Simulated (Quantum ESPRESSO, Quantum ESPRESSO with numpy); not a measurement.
```json
{"subject": "Band extrema and thermoelectric coefficients of RbCl", "lattice_ang": [[3.7849, 0.0, 0.0], [0.0, 3.7849, 0.0], [0.0, 0.0, 3.7849]], "atoms": [["Rb", 0.0, 0.0, 0.0], ["Cl", 0.5, 0.5, 0.5]], "method": "DFT LDA, scalar-relativistic, plane waves, PseudoDojo stringent norm-conserving pseudopotentials", "program": "Quantum ESPRESSO 7.5 and Quantum ESPRESSO with numpy post-processing", "settings_of_one_run": "cutoff 56 Ry, 6×6×6 k-mesh, fixed occupations, SCF threshold 1.00e-11 Ry", "cost": "6 runs, 60 s in all on 4 MPI ranks of Arm Neoverse V2, shared host (the runs of this entry)", "notes": "At 300 K and 1e18 cm⁻³ the holes give a Lorenz number of 2.26e-8 V²/K², against 1.86e-8 for one parabolic band: non-parabolic or further bands raise it, and so does an edge that the interpolation resolves poorly, so the value is rough. Semilocal functionals usually give gaps that are too small, and light masses that are too light along with them. Spin–orbit coupling is left out, which can shift and split bands of the heavier elements.", "results": {"gap": "5.101 eV, indirect", "valence_band_maximum": "M", "conduction_band_minimum": "Γ", "electron_masses_m": "0.336, 0.336, 0.336", "hole_masses_m": "0.515, 3.67, 3.67", "hole_valleys": "3", "seebeck_coefficient_at_300_k_n_type_1e19_cm_minus3_x_y_z": "-170, -170, -170 µV/K", "seebeck_coefficient_at_300_k_p_type_1e19_cm_minus3_x_y_z": "516, 516, 516 µV/K"}}
```

[Launcher and loader lines and one remark on files are left out of these logs.]

[Logs are printed without paths, hosts, clocks, repeated set-up lines and the standing remarks that a program may print on its own settings, such as how far it seeks lower states.]

[Hosts, paths, dates, database ids (printed as entryN), source tags and the programs' standing remarks are cut or masked in the printed files.]
